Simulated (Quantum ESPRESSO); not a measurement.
# Bands by layer and vacuum level of the (110) face of bcc K (4-atom slab), part 5 of 6

Wanted: the bands by layer, the work function or ionisation potential, and valence spectra of the (110) face of bcc K (4-atom slab).

Quantum ESPRESSO 7.5; DFT, PBEsol, plane waves, ultrasoft GBRV pseudopotentials, scalar-relativistic.

So far, work function, upper face (eV): step 4 (planar potential and vacuum level) 2.42.

### Step 6. Bands by layer (continued)

States with weight above 0.08 nearest the zero at (½,0) of the zone, within the window kept, -2.1 to 3.3 eV (levels that the program groups as degenerate share a row):

| E (eV) | weight, total | weight, top | weight, middle |
| --- | --- | --- | --- |
| 0.58 | 1.00 | 0.14 | 0.38 |
| 0.77 | 1.00 | 0.13 | 0.40 |
| 0.95 | 1.00 | 0.33 | 0.06 |
| 0.96 | 1.00 | 0.28 | 0.05 |
| 1.32 | 1.00 | 0.21 | 0.47 |
| 1.43 | 1.00 | 0.34 | 0.23 |
| 1.66 | 1.00 | 0.16 | 0.33 |
| 2.00 | 1.00 | 0.42 | 0.03 |
| 2.08 | 1.00 | 0.40 | 0.06 |
| 3.07 | 1.00 | 0.32 | 0.15 |

States with weight above 0.08 nearest the zero at Γ of the zone, within the window kept, -2.1 to 3.3 eV (levels that the program groups as degenerate share a row):

| E (eV) | weight, total | weight, top | weight, middle |
| --- | --- | --- | --- |
| -2.07 | 1.00 | 0.15 | 0.38 |
| -1.70 | 1.00 | 0.34 | 0.05 |
| -1.07 | 1.00 | 0.32 | 0.31 |
| -0.28 | 1.00 | 0.25 | 0.17 |
| 0.63 | 1.00 | 0.30 | 0.16 |
| 1.30 | 1.00 | 0.33 | 0.16 |
| 1.85 | 1.00 | 0.18 | 0.11 |
| 2.84 | 1.00 | 0.17 | 0.08 |
| 2.93 | 1.00 | 0.23 | 0.21 |
| 3.24 | 1.00 | 0.18 | 0.32 |

States with weight above 0.08 nearest the zero at (0,½) of the zone, within the window kept, -2.1 to 3.3 eV (levels that the program groups as degenerate share a row):

| E (eV) | weight, total | weight, top | weight, middle |
| --- | --- | --- | --- |
| 0.07 | 2.00 | 0.28 | 0.79 |
| 0.38 | 2.00 | 0.62 | 0.10 |
| 0.94 | 2.00 | 0.61 | 0.68 |
| 1.61 | 2.00 | 0.66 | 0.23 |
| 2.09 | 2.00 | 0.59 | 0.30 |
| 2.89 | 2.00 | 0.36 | 0.68 |
| 3.18 | 2.00 | 0.71 | 0.14 |

States with weight above 0.08 nearest the zero at (½,½) of the zone, within the window kept, -2.1 to 3.3 eV (levels that the program groups as degenerate share a row):

| E (eV) | weight, total | weight, top | weight, middle |
| --- | --- | --- | --- |
| 0.07 | 2.00 | 0.28 | 0.79 |
| 0.38 | 2.00 | 0.62 | 0.10 |
| 0.94 | 2.00 | 0.61 | 0.68 |
| 1.61 | 2.00 | 0.66 | 0.23 |
| 2.09 | 2.00 | 0.59 | 0.30 |
| 2.89 | 2.00 | 0.36 | 0.68 |
| 3.18 | 2.00 | 0.71 | 0.14 |

### Step 7. Other settings: self-consistent run: ecutrho = 480.0

This step: DFT, PBEsol, plane waves, ultrasoft GBRV pseudopotentials, scalar-relativistic; changed: ecutrho = 480.0 (Quantum ESPRESSO 7.5).

Some settings are changed to see whether the read-outs move.

The input, scf.in:

```
&control
  calculation = 'scf'
  prefix = 'pes'
  outdir = './tmp'
  pseudo_dir = './pp'
  tprnfor = .true.
/
&system
  ibrav = 0
  nat = 4
  ntyp = 1
  ecutwfc = 40.0
  ecutrho = 480.0
  occupations = 'smearing'
  nbnd = 34
  smearing = 'fd'
  degauss = 0.00367
/
&electrons
  conv_thr = 2.4e-08
  mixing_beta = 0.3
  electron_maxstep = 120
  mixing_mode = 'local-TF'
/
ATOMIC_SPECIES
K 39.0983 k_pbesol_v1.4.uspp.F.UPF
CELL_PARAMETERS angstrom
 4.524982670 0.000000000 0.000000000
 -6.033308710 4.266194380 0.000000000
 0.000000000 0.000000000 24.083898970
ATOMIC_POSITIONS crystal
K 0.999999700 1.000000000 0.730110120
K 0.999999800 0.500000000 0.576703360
K 0.999999700 1.000000000 0.423296620
K 0.999999800 0.500000000 0.269889860
K_POINTS automatic
14 14 1 0 0 0
```

Launch:

```console
> OMP_NUM_THREADS=1 mpirun -n 4 pw.x -nk 4 -in scf.in > scf.out
```

The log of the run:

```text
[banner, memory and clock lines left out]
Program PWSCF v.7.5 starts

          URL

     Message from routine setup:
     using ibrav=0 with symmetry is DISCOURAGED, use correct ibrav instead

     G-vector sticks info

     bravais-lattice index     =            0
     lattice parameter (alat)  =       8.5510  a.u.
     unit-cell volume          =    3137.4799 (a.u.)^3
     number of atoms/cell      =            4
     number of atomic types    =            1
     number of electrons       =        36.00
     number of Kohn-Sham states=           34
     kinetic-energy cutoff     =      40.0000  Ry
     charge density cutoff     =     480.0000  Ry
     scf convergence threshold =      2.4E-08
     mixing beta               =       0.3000
     number of iterations used =            8  local-TF  mixing
     Exchange-correlation= SLA  PW   PSX  PSC
                           (   1   4  10   8   0   0   0)

     celldm(1)=   8.550978  celldm(2)=   0.000000  celldm(3)=   0.000000
     celldm(4)=   0.000000  celldm(5)=   0.000000  celldm(6)=   0.000000

     crystal axes: (cart. coord. in units of alat)
               a(1) = (   1.000000   0.000000   0.000000 )
               a(2) = (  -1.333333   0.942809   0.000000 )
               a(3) = (   0.000000   0.000000   5.322429 )

     reciprocal axes: (cart. coord. in units 2 pi/alat)
               b(1) = (  1.000000  1.414213 -0.000000 )
               b(2) = (  0.000000  1.060660  0.000000 )
               b(3) = (  0.000000 -0.000000  0.187884 )

     PseudoPot. # 1 for K  read from file:
     ./pp/k_pbesol_v1.4.uspp.F.UPF
     Pseudo is Ultrasoft + core correction, Zval =  9.0
     Generated by new atomic code, or converted to UPF format
     Using radial grid of  841 points,  6 beta functions with:
                l(1) =   0
                l(2) =   0
                l(3) =   1
                l(4) =   1
                l(5) =   2
                l(6) =   2
     Q(r) pseudized with  6 coefficients,  rinner =    1.500   1.500   1.500
                                                       1.500   1.500

     atomic species   valence    mass     pseudopotential
     K                 9.00    39.09830     K ( 1.00)

      4 Sym. Ops., with inversion, found ( 2 have fractional translation)

   Cartesian axes

     site n.     atom                  positions (alat units)
         1        K      tau(   1) = (  -0.3333333   0.9428090   3.8859593  )
         2        K      tau(   2) = (   0.3333333   0.4714045   3.0694627  )
         3        K      tau(   3) = (  -0.3333333   0.9428090   2.2529662  )
         4        K      tau(   4) = (   0.3333333   0.4714045   1.4364696  )

     number of k points=   100  Fermi-Dirac smearing, width (Ry)=  0.0037

     Number of k-points >= 100: set verbosity='high' to print them.

     Dense  grid:   557267 G-vectors     FFT dimensions: (  60, 100, 320)

     Smooth grid:   107141 G-vectors     FFT dimensions: (  36,  60, 192)

     Initial potential from superposition of free atoms

     starting charge      33.9853, renormalised to      36.0000

     negative rho (up, down):  1.509E-03 0.000E+00
     Starting wfcs are   32 randomized atomic wfcs +    2 random wfcs

     per-process dynamical memory:   459.0 Mb

     Self-consistent Calculation

     iteration #  1     ecut=    40.00 Ry     beta= 0.30
     Davidson diagonalization with overlap
     ethr =  1.00E-02,  avg # of iterations = 10.2

     negative rho (up, down):  5.974E-03 0.000E+00

     total energy              =    -227.89972590 Ry
     estimated scf accuracy    <       0.96291313 Ry

     iteration #  2     ecut=    40.00 Ry     beta= 0.30
     Davidson diagonalization with overlap
     ethr =  2.67E-03,  avg # of iterations =  1.1

     negative rho (up, down):  1.759E-02 0.000E+00

     total energy              =    -227.59644745 Ry
     estimated scf accuracy    <       0.62757068 Ry

     iteration #  3     ecut=    40.00 Ry     beta= 0.30
     Davidson diagonalization with overlap
     ethr =  1.74E-03,  avg # of iterations =  2.0

     negative rho (up, down):  1.920E-02 0.000E+00

     total energy              =    -227.65145729 Ry
     estimated scf accuracy    <       0.07270806 Ry

     iteration #  4     ecut=    40.00 Ry     beta= 0.30
     Davidson diagonalization with overlap
     c_bands:  1 eigenvalues not converged
     ethr =  2.02E-04,  avg # of iterations = 12.1

     negative rho (up, down):  1.786E-02 0.000E+00

     total energy              =    -227.65235547 Ry
     estimated scf accuracy    <       0.02825187 Ry

     iteration #  5     ecut=    40.00 Ry     beta= 0.30
     Davidson diagonalization with overlap
     ethr =  7.85E-05,  avg # of iterations =  6.8

     negative rho (up, down):  1.503E-02 0.000E+00

     total energy              =    -227.65545354 Ry
     estimated scf accuracy    <       0.00644568 Ry

     iteration #  6     ecut=    40.00 Ry     beta= 0.30
     Davidson diagonalization with overlap
     c_bands:  1 eigenvalues not converged
     c_bands:  1 eigenvalues not converged
     c_bands:  1 eigenvalues not converged
     ethr =  1.79E-05,  avg # of iterations = 13.5

     negative rho (up, down):  5.271E-03 0.000E+00

     total energy              =    -227.65622030 Ry
     estimated scf accuracy    <       0.00113620 Ry

     iteration #  7     ecut=    40.00 Ry     beta= 0.30
     Davidson diagonalization with overlap
     c_bands:  1 eigenvalues not converged
     c_bands:  1 eigenvalues not converged
     c_bands:  1 eigenvalues not converged
     c_bands:  1 eigenvalues not converged
     c_bands:  1 eigenvalues not converged
     c_bands:  1 eigenvalues not converged
     c_bands:  3 eigenvalues not converged
     c_bands:  1 eigenvalues not converged
     c_bands:  1 eigenvalues not converged
     ethr =  3.16E-06,  avg # of iterations = 15.7

     negative rho (up, down):  3.851E-03 0.000E+00

     total energy              =    -227.65593874 Ry
     estimated scf accuracy    <       0.00233068 Ry

     iteration #  8     ecut=    40.00 Ry     beta= 0.30
     Davidson diagonalization with overlap
     c_bands:  1 eigenvalues not converged
     ethr =  3.16E-06,  avg # of iterations =  4.4

     negative rho (up, down):  1.705E-03 0.000E+00

     total energy              =    -227.65596378 Ry
     estimated scf accuracy    <       0.00046235 Ry

     iteration #  9     ecut=    40.00 Ry     beta= 0.30
     Davidson diagonalization with overlap
     c_bands:  1 eigenvalues not converged
     c_bands:  1 eigenvalues not converged
     c_bands:  2 eigenvalues not converged
     c_bands:  1 eigenvalues not converged
     c_bands:  2 eigenvalues not converged
     c_bands:  1 eigenvalues not converged
     ethr =  1.28E-06,  avg # of iterations = 12.5

     negative rho (up, down):  1.995E-06 0.000E+00

     total energy              =    -227.65584066 Ry
     estimated scf accuracy    <       0.00020965 Ry

     iteration # 10     ecut=    40.00 Ry     beta= 0.30
     Davidson diagonalization with overlap
     c_bands:  1 eigenvalues not converged
     c_bands:  1 eigenvalues not converged
     c_bands:  1 eigenvalues not converged
     ethr =  5.82E-07,  avg # of iterations = 10.4

     total energy              =    -227.65591610 Ry
     estimated scf accuracy    <       0.00000824 Ry

     iteration # 11     ecut=    40.00 Ry     beta= 0.30
     Davidson diagonalization with overlap
     ethr =  2.29E-08,  avg # of iterations =  5.7

     total energy              =    -227.65593130 Ry
     estimated scf accuracy    <       0.00000432 Ry

     iteration # 12     ecut=    40.00 Ry     beta= 0.30
     Davidson diagonalization with overlap
     ethr =  1.20E-08,  avg # of iterations =  2.1

     total energy              =    -227.65593523 Ry
     estimated scf accuracy    <       0.00000062 Ry

     iteration # 13     ecut=    40.00 Ry     beta= 0.30
     Davidson diagonalization with overlap
     ethr =  1.72E-09,  avg # of iterations =  4.6

     total energy              =    -227.65593640 Ry
     estimated scf accuracy    <       0.00000011 Ry

     iteration # 14     ecut=    40.00 Ry     beta= 0.30
     Davidson diagonalization with overlap
     ethr =  2.98E-10,  avg # of iterations =  4.5

     total energy              =    -227.65593708 Ry
     estimated scf accuracy    <       0.00000036 Ry

     iteration # 15     ecut=    40.00 Ry     beta= 0.30
     Davidson diagonalization with overlap
     ethr =  2.98E-10,  avg # of iterations =  3.0

     total energy              =    -227.65593735 Ry
     estimated scf accuracy    <       0.00000019 Ry

     iteration # 16     ecut=    40.00 Ry     beta= 0.30
     Davidson diagonalization with overlap
     ethr =  2.98E-10,  avg # of iterations =  2.0

     total energy              =    -227.65593753 Ry
     estimated scf accuracy    <       0.00000005 Ry

     iteration # 17     ecut=    40.00 Ry     beta= 0.30
     Davidson diagonalization with overlap
     ethr =  1.49E-10,  avg # of iterations =  2.0

     End of self-consistent calculation

     Number of k-points >= 100: set verbosity='high' to print the bands.

     the Fermi energy is     0.2863 ev

!    total energy              =    -227.65593771 Ry
     estimated scf accuracy    <          8.9E-09 Ry
     smearing contrib. (-TS)   =      -0.00198355 Ry
     internal energy E=F+TS    =    -227.65395415 Ry

     The total energy is F=E-TS. E is the sum of the following terms:
     one-electron contribution =    -438.94591072 Ry
     hartree contribution      =     218.72789550 Ry
     xc contribution           =     -35.31339095 Ry
     ewald contribution        =      27.87745201 Ry

     convergence has been achieved in  17 iterations

     Forces acting on atoms (cartesian axes, Ry/au):

     atom    1 type  1   force =     0.00000000    0.00000000   -0.00068376
     atom    2 type  1   force =     0.00000000    0.00000000    0.00037443
     atom    3 type  1   force =     0.00000000    0.00000000   -0.00037443
     atom    4 type  1   force =     0.00000000    0.00000000    0.00068376

     Total force =     0.001102     Total SCF correction =     0.000121
     SCF correction compared to forces is large: reduce conv_thr to get better values

     XML data file, charge density, pseudopotentials, collected wavefunctions

                                        0.00s GPU  (    3271 calls)
```

It took 11 min on 4 MPI ranks of Arm Neoverse V1, shared host; 45 min of CPU time.

This step gave:

- free energy: -3097.4168 eV
- Fermi energy: 0.2863 eV

Against step 3 (now other density grid), the free energy moves by +0.1 meV an atom. The total energy is settled to 1 meV an atom between these two settings.

### Step 8. Other settings: planar potential: ecutrho = 480.0

pp.x writes the bare plus Hartree potential and average.x takes its planar mean, whose flat part in the vacuum is the vacuum level.

The input, pp.in:

```
&inputpp
  prefix = 'pes'
  outdir = './tmp'
  filplot = 'v.dat'
  plot_num = 11
/
```

The input, average.in:

```
1
v.dat
1.0
400
3
3.779
```

Launch:

```console
> OMP_NUM_THREADS=1 pp.x -in pp.in > pp.out
> OMP_NUM_THREADS=1 average.x < average.in > average.out
```

The log of the run:

```text
[banner, memory and clock lines left out]
Program POST-PROC v.7.5 starts

          URL

     ./tmp/pes.save/

     IMPORTANT: XC functional enforced from input :
     Exchange-correlation= PBESOL
                           (   1   4  10   8   0   0   0)
     Any further DFT definition will be discarded
     Please, verify this is what you really want

     G-vector sticks info

     Calling punch_plot, plot_num =  11
     Writing data to file  v.dat
     Message from routine chdens:
     namelist plot not found or invalid, exiting
```

It took 6.2 s on 1 MPI rank.

Numbers from this step:

* work function, upper face: 2.415 eV
* work function, lower face: 2.415 eV

From the Fermi level. Planar mean, electrostatic potential against z:

| z (Å) | planar mean, electrostatic potential (eV) |
| --- | --- |
| 0 | 2.41 |
| 1 | 2.41 |
| 2 | 2.41 |
| 3 | 2.37 |
| 4 | 2.16 |
| 5 | 1.34 |
| 6 | -3.34 |
| 7 | -3.12 |
| 8 | 1.72 |
| 9 | 1.17 |
| 10 | -6.81 |
| 11 | -0.255 |
| 12 | 1.88 |
| 13 | 0.180 |
| 14 | -7.42 |
| 15 | 0.955 |
| 16 | 1.80 |
| 17 | -2.12 |
| 18 | -4.40 |
| 19 | 1.21 |
| 20 | 2.13 |
| 21 | 2.36 |
| 22 | 2.40 |
| 23 | 2.41 |
| 24 | 2.41 |

[end of part 5 of 6]

[Logs are printed without paths, hosts, clocks, repeated set-up lines and the standing remarks that a program may print on its own settings, such as how far it seeks lower states.]

[Hosts, paths, dates, database ids (printed as entryN), source tags and the programs' standing remarks are cut or masked in the printed files.]

[Maps of the electrostatic potential energy from the unnamed code leave out the sawtooth potential of an applied field or a dipole correction, so their vacuum need not be flat; work functions include it.]
